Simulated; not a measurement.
# Al2Pt with a Pt vacancy: unfolded bands, part 2 of 3

Wanted: the spectral function A(k,E) of Al2Pt with a Pt vacancy along the parent's path. Spin–orbit coupling is left out of the bands throughout.

DFT, PBE, plane-wave PAW, default files, scalar-relativistic.

So far. Step 2 (The host crystal): At the Fermi level the DOS is 1.21 states/eV a cell, and on the broadened curves Al 3p holds 67 % of the total there.

## 3. Relaxing the atoms

System of this step: Al16Pt7. The cell holds 23 atoms: 7 Pt and 16 Al. Cell: a = 8.358 Å, b = 8.358 Å, c = 8.358 Å, α = 60.0°, β = 120.0°, γ = 120.0°. It derives from Al2Pt. How the cell was made: vacancy; removed: Pt. Nearest the centre at fractional (0.500, 0.500, 0.000): Al12 at 2.56 Å, Al19 at 2.56 Å, Al17 at 2.56 Å, Al16 at 2.56 Å, Al14 at 2.56 Å, Al10 at 2.56 Å, Al21 at 2.56 Å, Al15 at 2.56 Å.

Atoms near a foreign or missing neighbour move off the ideal sites, so they are relaxed first.

Contents of input.yaml:

```yaml
crystal:
  lattice:
    - [0.0, -5.91, -5.91]
    - [5.91, 5.91, 0.0]
    - [5.91, 0.0, 5.91]
  atoms:
    - { symbol: Pt, position: [0.5, 0.0, 0.0] }
    - { symbol: Pt, position: [0.5, 0.0, 0.5] }
    - { symbol: Pt, position: [0.5, 0.5, 0.5] }
    - { symbol: Pt, position: [0.0, 0.0, 0.0] }
    - { symbol: Pt, position: [0.0, 0.5, 0.0] }
    - { symbol: Pt, position: [0.0, 0.0, 0.5] }
    - { symbol: Pt, position: [0.0, 0.5, 0.5] }
    - { symbol: Al, position: [0.125, 0.375, 0.375] }
    - { symbol: Al, position: [0.125, 0.875, 0.375] }
    - { symbol: Al, position: [0.125, 0.375, 0.875] }
    - { symbol: Al, position: [0.125, 0.875, 0.875] }
    - { symbol: Al, position: [0.625, 0.375, 0.375] }
    - { symbol: Al, position: [0.625, 0.875, 0.375] }
    - { symbol: Al, position: [0.625, 0.375, 0.875] }
    - { symbol: Al, position: [0.625, 0.875, 0.875] }
    - { symbol: Al, position: [0.375, 0.125, 0.125] }
    - { symbol: Al, position: [0.375, 0.625, 0.125] }
    - { symbol: Al, position: [0.375, 0.125, 0.625] }
    - { symbol: Al, position: [0.375, 0.625, 0.625] }
    - { symbol: Al, position: [0.875, 0.125, 0.125] }
    - { symbol: Al, position: [0.875, 0.625, 0.125] }
    - { symbol: Al, position: [0.875, 0.125, 0.625] }
    - { symbol: Al, position: [0.875, 0.625, 0.625] }
kpoints:
  mp_grid: { grid: [4, 4, 4] }
scf:
  occupations: { method: fermi_dirac, width: 0.05 }
  n_extra_bands: 24
hamiltonian:
  xc: pbe
  pseudopotentials: { kind: paw }
output:
  forces: true
relax:
  f_tol: 0.04
  max_steps: 40
```

Run with:

```bash
$ dft run input.yaml --threads 4 --pin off --max-ram 10240MiB --backend cpu --events-out ev --progress --plain --runs-dir out
```

Numbers of over 12 decimals in the logs are rounded to 6 here.

The log of the run:

```text
[...]
Crystal: 23 atoms, lattice volume = 412.850 Å³
Basis set: ecut = 420 eV, 7991 PW (Γ), exchange–correlation on 120×120×120 points (8 copies of the dense FFT grid, shifted against one another)
Bands: 111, of which v1, the nominal top of the filled ones, is band 87 counted from 1 (86 counted from 0)
Symmetry: 48 space group operations
[...]
k-points: 8 of 64
[...]
SCF iter   1: F=—  HF=-96278.592052 eV  |F-HF|=—  |Δ(HF+E_count)|=         —  Δρ=3.93e-3  dr2=3.79e-1  ethr=1.77e-3  ⟨swp⟩=6.4  Hψ=3597  notcnv=0  defer=29
[...]
SCF iter   6: F=-96278.544495 eV  HF=-96278.544499 eV  |F-HF|=4.10e-6  |Δ(HF+E_count)|=   8.83e-6  Δρ=4.29e-5  dr2=1.04e-5  ethr=2.30e-8  ⟨swp⟩=4.0  Hψ=2688  notcnv=0
SCF 1 converged in 6 iterations: F = -96278.544495 eV  dr2 = 1.04e-5
[...]
relax step   1: F+E_penalty+E_count = -96278.54449455 eV  Δ(F+E_penalty+E_count) = +0.000e0 eV  max|allowed force component| = 4.281e-2 eV/Å  Δτ_max = 0.0000 Å  (6 SCF iters, dr2 threshold 4.00e-5 eV, accepted)
[...]
iter 1 solved again at ethr=5.23e-6 eV; its pass at ethr=3.10e-3 eV (dr2=9.10e-3 eV) is discarded
[...]
SCF iter   7: F=-96278.549561 eV  HF=-96278.549561 eV  |F-HF|=4.39e-9  |Δ(HF+E_count)|=   6.72e-8  Δρ=2.17e-6  dr2=2.93e-8  ethr=5.75e-11  ⟨swp⟩=4.0  Hψ=2707  notcnv=0
SCF 2 converged in 7 iterations: F = -96278.549561 eV  dr2 = 2.93e-8
relax step   2: F+E_penalty+E_count = -96278.54956124 eV  Δ(F+E_penalty+E_count) = -5.067e-3 eV  max|allowed force component| = 7.282e-3 eV/Å  Δτ_max = 0.0115 Å  (7 SCF iters, accepted)
SCF converged after 7 iterations
Free energy (F): -96278.549561 eV
[...]
Internal energy: -96278.456437 eV  (E = F + TS)
E sigma→0 (E₀):  -96278.502999 eV
Entropy (-TS):   -0.093124 eV (-4.049 meV/atom)
Fermi energy:    10.502432 eV
[...]
--- Forces (eV/Å), atoms counted from 1 ---
  atom   1  Pt     0.00000000    -0.00000000    -0.00000000
  atom   2  Pt     0.00000000    -0.00000000    -0.00000000
  atom   3  Pt     0.00000000    -0.00000000    -0.00000000
  atom   4  Pt     0.00000000     0.00000000     0.00000000
  atom   5  Pt     0.00000000     0.00000000    -0.00000000
  atom   6  Pt     0.00000000    -0.00000000    -0.00000000
  atom   7  Pt     0.00000000     0.00000000     0.00000000
  atom   8  Al     0.00430662     0.00430662    -0.00430662
  atom   9  Al    -0.00430662    -0.00430662    -0.00430662
  atom  10  Al     0.00728174    -0.00728174    -0.00728174
  atom  11  Al     0.00430662    -0.00430662     0.00430662
  atom  12  Al    -0.00728174     0.00728174    -0.00728174
  atom  13  Al    -0.00430662     0.00430662     0.00430662
  atom  14  Al     0.00728174     0.00728174     0.00728174
  atom  15  Al    -0.00728174    -0.00728174     0.00728174
  atom  16  Al     0.00728174     0.00728174    -0.00728174
  atom  17  Al    -0.00728174    -0.00728174    -0.00728174
  atom  18  Al     0.00430662    -0.00430662    -0.00430662
  atom  19  Al     0.00728174    -0.00728174     0.00728174
  atom  20  Al    -0.00430662     0.00430662    -0.00430662
  atom  21  Al    -0.00728174     0.00728174     0.00728174
  atom  22  Al     0.00430662     0.00430662     0.00430662
  atom  23  Al    -0.00430662    -0.00430662     0.00430662
  max |Σ_I F_I| component: 2.08e-17 eV/Å
--- Relaxed structure (2 steps of the walk, 2 accepted, 0 SCFs on fresh bases) ---
  F+E_penalty+E_count = -96278.54956124 eV   max|allowed force component| = 7.282e-3 eV/Å
  atoms:
    - { symbol: Pt, position: [0.5, 0.0, 0.0] }
    - { symbol: Pt, position: [0.5, 0, 0.5] }
    - { symbol: Pt, position: [0.5, 0.5, 0.5] }
    - { symbol: Pt, position: [0, 0, 0] }
    - { symbol: Pt, position: [0, 0.5, 0] }
    - { symbol: Pt, position: [0.0, 0.0, 0.5] }
    - { symbol: Pt, position: [0.0, 0.5, 0.5] }
    - { symbol: Al, position: [0.124616, 0.373849, 0.375384] }
    - { symbol: Al, position: [0.124616, 0.875384, 0.375384] }
    - { symbol: Al, position: [0.126678, 0.375559, 0.875559] }
    - { symbol: Al, position: [0.124616, 0.875384, 0.873849] }
    - { symbol: Al, position: [0.624441, 0.375559, 0.373322] }
    - { symbol: Al, position: [0.626151, 0.875384, 0.375384] }
    - { symbol: Al, position: [0.624441, 0.375559, 0.875559] }
    - { symbol: Al, position: [0.624441, 0.873322, 0.875559] }
    - { symbol: Al, position: [0.375559, 0.126678, 0.124441] }
    - { symbol: Al, position: [0.375559, 0.624441, 0.124441] }
    - { symbol: Al, position: [0.373849, 0.124616, 0.624616] }
    - { symbol: Al, position: [0.375559, 0.624441, 0.626678] }
    - { symbol: Al, position: [0.875384, 0.124616, 0.126151] }
    - { symbol: Al, position: [0.873322, 0.624441, 0.124441] }
    - { symbol: Al, position: [0.875384, 0.124616, 0.624616] }
    - { symbol: Al, position: [0.875384, 0.626151, 0.624616] }
```

It took 8.2 s on 4 threads of AMD EPYC 7B13 (Zen 3), shared host; peak memory 1.5 GiB; 31 s of CPU time.

Relaxation path:

```
step  energy less that of the first step (eV)  largest force component (eV/Å)
   1                                   0.0000                          0.0428
   2                                  -0.0051                          0.0073
```

The run keeps the 48 symmetry operations that it works with, so distortions that break them were not tested.

The atoms that moved most (Å):

```
atom      dx      dy      dz  length
Al14   0.007   0.007   0.007   0.011
Al16   0.007   0.007  -0.007   0.011
Al10   0.007  -0.007  -0.007   0.011
Al12  -0.007   0.007  -0.007   0.011
Al17  -0.007  -0.007  -0.007   0.011
Al21  -0.007   0.007   0.007   0.011
Al19   0.007  -0.007   0.007   0.011
Al15  -0.007  -0.007   0.007   0.011
```

This step gave:

```yaml
free_energy: -96278.5496 eV
energy_at_zero_smearing: -96278.5030 eV
smearing_term_ts: 0.09312 eV
fermi_energy: 10.50 eV
```

The relaxation ends 0.2 meV an atom lower, with a largest force component of 0.0073 eV/Å.

## 4. Effective bands

The supercell folds the bands of 8 small cells together. Projecting each state on the small cell's wave vectors undoes that and gives the initial-state part of what angle-resolved photoemission maps, without matrix elements.

Contents of input.yaml:

```yaml
crystal:
  lattice:
    - [0.0, -5.91, -5.91]
    - [5.91, 5.91, 0.0]
    - [5.91, 0.0, 5.91]
  atoms:
    - { symbol: Pt, position: [0.5, 0.0, 0.0] }
    - { symbol: Pt, position: [0.5, 0.0, 0.5] }
    - { symbol: Pt, position: [0.5, 0.5, 0.5] }
    - { symbol: Pt, position: [0.0, 0.0, 0.0] }
    - { symbol: Pt, position: [0.0, 0.5, 0.0] }
    - { symbol: Pt, position: [0.0, 0.0, 0.5] }
    - { symbol: Pt, position: [0.0, 0.5, 0.5] }
    - { symbol: Al, position: [0.124616491, 0.373849473, 0.375383509] }
    - { symbol: Al, position: [0.124616491, 0.875383509, 0.375383509] }
    - { symbol: Al, position: [0.1266778696, 0.3755592899, 0.8755592899] }
    - { symbol: Al, position: [0.124616491, 0.875383509, 0.873849473] }
    - { symbol: Al, position: [0.6244407101, 0.3755592899, 0.3733221304] }
    - { symbol: Al, position: [0.626150527, 0.875383509, 0.375383509] }
    - { symbol: Al, position: [0.6244407101, 0.3755592899, 0.8755592899] }
    - { symbol: Al, position: [0.6244407101, 0.8733221304, 0.8755592899] }
    - { symbol: Al, position: [0.3755592899, 0.1266778696, 0.1244407101] }
    - { symbol: Al, position: [0.3755592899, 0.6244407101, 0.1244407101] }
    - { symbol: Al, position: [0.373849473, 0.124616491, 0.624616491] }
    - { symbol: Al, position: [0.3755592899, 0.6244407101, 0.6266778696] }
    - { symbol: Al, position: [0.875383509, 0.124616491, 0.126150527] }
    - { symbol: Al, position: [0.8733221304, 0.6244407101, 0.1244407101] }
    - { symbol: Al, position: [0.875383509, 0.124616491, 0.624616491] }
    - { symbol: Al, position: [0.875383509, 0.626150527, 0.624616491] }
kpoints:
  mp_grid: { grid: [4, 4, 4] }
scf:
  occupations: { method: fermi_dirac, width: 0.05 }
  n_extra_bands: 24
hamiltonian:
  xc: pbe
  pseudopotentials: { kind: paw }
output:
  forces: true
  stress: true
  dos:
    projected:
      site_lists:
        Pt1: [0, 1, 2, 3, 4, 6]
        Pt6: [5]
        Al8: [7, 8, 10, 12, 17, 19, 21, 22]
        Al10: [9, 11, 13, 14, 15, 16, 18, 20]
    de: 0.05
    e_range: [-30, 12]
    method: { smearing: { sigma: 0.1, scheme: gaussian } }
  eigenstates:
    kpoints:
      - [0.0, 0.0, 0.0]
      - [-0.1, 0.1, 0.0]
      - [-0.2, 0.2, 0.0]
      - [-0.3, 0.3, 0.0]
      - [-0.4, 0.4, 0.0]
      - [-0.5, 0.5, 0.0]
      # [... 31 more points ...]
      - [0.0, 0.25, 0.25]
      - [0.0, 0.125, 0.125]
    e_range: [-9.0, 4.0]
    unfold: { supercell_matrix: [[-2, 0, 0], [0, 0, 2], [0, 2, 0]] }
  write_density: true
  write_potential: true
  elf: true
  volumetric_format: npy
```

The log of the run:

```text
[...]
Crystal: 23 atoms, lattice volume = 412.850 Å³
Basis set: ecut = 420 eV, 7991 PW (Γ), exchange–correlation on 120×120×120 points (8 copies of the dense FFT grid, shifted against one another)
Bands: 111, of which v1, the nominal top of the filled ones, is band 87 counted from 1 (86 counted from 0)
Symmetry: 48 space group operations
[...]
k-points: 8 of 64
[...]
SCF iter   1: F=—  HF=-96278.596642 eV  |F-HF|=—  |Δ(HF+E_count)|=         —  Δρ=3.91e-3  dr2=3.79e-1  ethr=1.77e-3  ⟨swp⟩=6.4  Hψ=3593  notcnv=0  defer=33
[...]
SCF iter   8: F=-96278.549561 eV  HF=-96278.549561 eV  |F-HF|=2.53e-8  |Δ(HF+E_count)|=   1.26e-7  Δρ=2.81e-6  dr2=5.30e-8  ethr=5.75e-11  ⟨swp⟩=18.0  Hψ=6823  notcnv=0
SCF 1 converged in 8 iterations: F = -96278.549561 eV  dr2 = 5.30e-8
[...]
NSCF: frozen V_eff on 39 k-points
SCF converged after 8 iterations
Free energy (F): -96278.549561 eV
[...]
Internal energy: -96278.456437 eV  (E = F + TS)
E sigma→0 (E₀):  -96278.502999 eV
Entropy (-TS):   -0.093124 eV (-4.049 meV/atom)
Fermi energy:    10.502435 eV
[...]
--- Forces (eV/Å), atoms counted from 1 ---
  atom   1  Pt     0.00000000     0.00000000    -0.00000000
  atom   2  Pt     0.00000000    -0.00000000    -0.00000000
  atom   3  Pt     0.00000000    -0.00000000    -0.00000000
  atom   4  Pt     0.00000000     0.00000000    -0.00000000
  atom   5  Pt     0.00000000     0.00000000     0.00000000
  atom   6  Pt     0.00000000     0.00000000     0.00000000
  atom   7  Pt     0.00000000    -0.00000000     0.00000000
  atom   8  Al     0.00430899     0.00430899    -0.00430899
  atom   9  Al    -0.00430899    -0.00430899    -0.00430899
  atom  10  Al     0.00730260    -0.00730260    -0.00730260
  atom  11  Al     0.00430899    -0.00430899     0.00430899
  atom  12  Al    -0.00730260     0.00730260    -0.00730260
  atom  13  Al    -0.00430899     0.00430899     0.00430899
  atom  14  Al     0.00730260     0.00730260     0.00730260
  atom  15  Al    -0.00730260    -0.00730260     0.00730260
  atom  16  Al     0.00730260     0.00730260    -0.00730260
  atom  17  Al    -0.00730260    -0.00730260    -0.00730260
  atom  18  Al     0.00430899    -0.00430899    -0.00430899
  atom  19  Al     0.00730260    -0.00730260     0.00730260
  atom  20  Al    -0.00430899     0.00430899    -0.00430899
  atom  21  Al    -0.00730260     0.00730260     0.00730260
  atom  22  Al     0.00430899     0.00430899     0.00430899
  atom  23  Al    -0.00430899    -0.00430899     0.00430899
  max |Σ_I F_I| component: 1.73e-17 eV/Å
--- Stress (GPa, compression-positive) ---
        0.523166      -0.000000       0.000000
       -0.000000       0.523166      -0.000000
        0.000000       0.000000       0.523166
  P = ⅓ Tr σ = 0.5232 GPa (5.232 kbar)
--- Band table (eV; the first three rows and the last of 8) ---
  k-point 0: bands = [... 83 lower, 9.0658, 11.4890, 11.4890, 11.4890, 11.5117, 11.5117, 11.8431, 11.8431, ... 20 higher]
  k-point 1: bands = [... 83 lower, 9.4143, 10.6063, 10.6063, 11.0581, 11.0789, 11.1884, 11.1884, 11.9560, ... 20 higher]
  k-point 2: bands = [... 83 lower, 9.8270, 10.1013, 10.1013, 10.1839, 10.2025, 10.2101, 10.5224, 10.5224, ... 20 higher]
  k-point 7: bands = [... 83 lower, 9.8834, 9.9689, 10.2540, 10.2540, 10.2854, 10.3963, 10.5042, 10.5042, ... 20 higher]
```

It took 29 s on 4 threads; peak memory 1.9 GiB; 1.9 min of CPU time.

Numbers from this step:

- pressure: 0.5232 GPa
- share of occupied states in no projected shell: 0.0104 of the occupied states in the window
- DOS at the Fermi level: 11.51 states/eV/cell

A(k,E), total over k along the path and E. Zero: Fermi level.

Ten even steps from '0' (0.02 eV⁻¹) to '9' (3.00 eV⁻¹), each cell a mean:
```
561232112112211464942123210031
473233222100002144461000100022
144001332111021121123100000013
006211100000120220115410000000
004400000000100400100463000000
000410000001102200010124200000
000450000012013000010001320000
000042000221012000000000121100
000026423320131000001000122222
000012574110220000001000021247
000001212334410000001100011331
000001111124100000000100125311
222234777652222222222576656767
665434678776656666666555554487
334786222345554333345566663422
997423211124446899985433346311
112443466663333211123321224666
000012476653110000000134346677
000000201112000000000000130000
000002000001200000000011310000
000012000000200000000132100000
000020000000020000000200000000
```
Columns: k along the path (Å⁻¹) from 0 to 4.77 (not evenly spaced); rows upwards: E (eV) from -8.7 to 3.7.

Peaks of A(k,E) at the labelled points: for each region the eleven nearest the zero at most, each over 6 % of that point's highest, less those above the energy where the solved bands run out; weight and spread sum the levels within three half widths or 0.3 eV, so near peaks share levels. Peaks of the spectral function, the first 40 of 56 rows:

```
point  weight on  E (eV)  A (1/eV)  weight near the peak  rms spread of levels (eV)
    Γ      total   -5.98     0.334                   0.1                      0.092
    Γ      total   -5.04     5.148                 2.436                      0.054
    Γ      total   -3.74     3.576                 1.684                      0.062
    Γ      total    2.22     0.464                 0.155                          0
    Γ      total    2.98     2.272                 1.036                      0.062
    X      total   -5.98     3.355                 2.861                      0.177
    X      total    -5.8     3.399                 2.861                      0.177
    X      total   -4.44     0.881                 0.286                      0.062
    X      total   -3.82     3.429                 2.038                      0.142
    X      total   -3.34     2.717                 1.605                      0.125
    X      total   -2.26     0.713                 0.205                          0
    X      total    -1.6     3.006                 1.979                      0.101
    X      total   -1.48     2.975                 1.979                      0.101
    X      total     2.2      1.74                  0.76                          0
    X      total    2.68     1.355                 0.555                      0.009
    X      total     3.5     0.755                 0.325                      0.017
    U      total   -5.44     2.304                 1.498                      0.189
    U      total    -4.1     2.515                  2.34                      0.258
    U      total   -3.66     2.329                 1.897                      0.212
    U      total   -3.18     1.858                  0.98                      0.188
    U      total    -2.3     1.656                 0.725                      0.035
    U      total    -1.8     0.533                 0.144                      0.007
    U      total   -0.78     1.465                 1.012                      0.201
    U      total   -0.46      0.94                 0.993                      0.239
    U      total    0.98     0.163                 0.069                      0.147
    U      total    2.46     1.056                  0.48                          0
    U      total     3.4     0.966                 0.474                      0.072
    K      total   -5.44     2.304                 1.498                      0.189
    K      total    -4.1     2.515                  2.34                      0.258
    K      total   -3.66     2.329                 1.897                      0.212
    K      total   -3.18     1.858                  0.98                      0.188
    K      total    -2.3     1.656                 0.725                      0.035
    K      total    -1.8     0.533                 0.144                      0.007
    K      total   -0.78     1.465                 1.012                      0.201
    K      total   -0.46      0.94                 0.993                      0.239
    K      total    0.98     0.163                 0.069                      0.147
    K      total    2.46     1.056                  0.48                          0
    K      total     3.4     0.966                 0.474                      0.072
    L      total   -7.86     1.672                  0.96                       0.15
    L      total   -6.08     2.166                 1.079                      0.093
```

The DOS has structure finer than the step of the table below, so its rows give means over 0.5 eV, whole bins alone (the curve runs from -11.9 to 4.12 eV). Peaks (eV: height): total -5.97: 35.7, -4.88: 36.7, -3.58: 52.7, 3.33: 20.7; Pt 5d -5.97: 15.8, -4.67: 28.0, -3.58: 44.7; Al 3p -4.88: 8.15, -0.97: 8.02, -0.17: 8.14, 0.62: 8.84; Al 3s -5.97: 12.0, 2.42: 3.10, 3.33: 7.90, 4.03: 5.92; Pt 6s -8.88: 1.77, -7.97: 1.58, -3.67: 1.88, 4.03: 1.79.

* holds the states left over by the projection beside any projected weight of its own. The DOS by E, zero at the Fermi level; means over each step; values in states/eV/cell:

```
E (eV)    total   Pt 5d   Al 3p    Al 3s    Pt 6s   Pt 6p*
 -11.0        0       0       0        0        0        0
 -10.5  0.00668       0  4.0e-5  0.00367  0.00294   2.6e-5
 -10.0    0.884  9.0e-4  0.0978    0.435    0.346  0.00373
  -9.5     2.48  0.0111   0.607     1.04    0.817   0.0126
  -9.0     2.91  0.0359   0.963     1.09    0.810   0.0184
  -8.5     3.73   0.104    1.38     1.32    0.902   0.0258
  -8.0     5.02   0.366    1.96     1.55     1.11   0.0334
  -7.5     5.98   0.600    2.32     1.89     1.12   0.0427
  -7.0     4.64   0.724    1.70     1.44    0.739   0.0346
  -6.5     4.77    1.23    1.37     1.78    0.344   0.0446
  -6.0     22.3    10.2    4.56     7.23    0.139    0.228
  -5.5     12.5    7.01    2.87     2.38    0.161   0.0850
  -5.0     24.0    17.2    5.56    0.929    0.152    0.127
  -4.5     29.6    22.7    5.41    0.569    0.699    0.150
  -4.0     28.4    23.3    3.41    0.632    0.829    0.207
  -3.5     33.4    28.0    3.04     1.02     1.11    0.282
  -3.0     9.23    4.91    2.44     1.19    0.524    0.163
  -2.5     6.88    2.55    2.74    0.962    0.461    0.164
  -2.0     7.73    2.00    3.89     1.20    0.407    0.228
  -1.5     8.05    1.71    4.68     1.03    0.342    0.290
  -1.0     10.4    1.98    6.78     1.04    0.230    0.400
  -0.5     7.37    1.44    4.83    0.639    0.107    0.354
   0.0     10.4    1.57    6.84     1.17    0.237    0.589
   0.5     9.48    1.12    6.72    0.786    0.168    0.691
   1.0     5.11   0.491    3.55    0.530   0.0593    0.474
   1.5     5.74   0.496    4.07    0.440   0.0566    0.677
   2.0     3.71   0.371    1.58     1.09    0.123    0.544
   2.5     6.51   0.671    2.92     1.77    0.347    0.799
   3.0     5.13   0.533    1.67     2.00    0.263    0.653
   3.5     15.8    1.48    5.56     5.74    0.926     2.07
```

[end of part 2 of 3]

[Logs are printed without paths, hosts, clocks, repeated set-up lines and the standing remarks that a program may print on its own settings, such as how far it seeks lower states.]

[Hosts, paths, dates, database ids (printed as entryN), source tags and the programs' standing remarks are cut or masked in the printed files.]

[Maps of the electrostatic potential energy from the program leave out the sawtooth potential of an applied field or a dipole correction, so their vacuum need not be flat; work functions include it.]
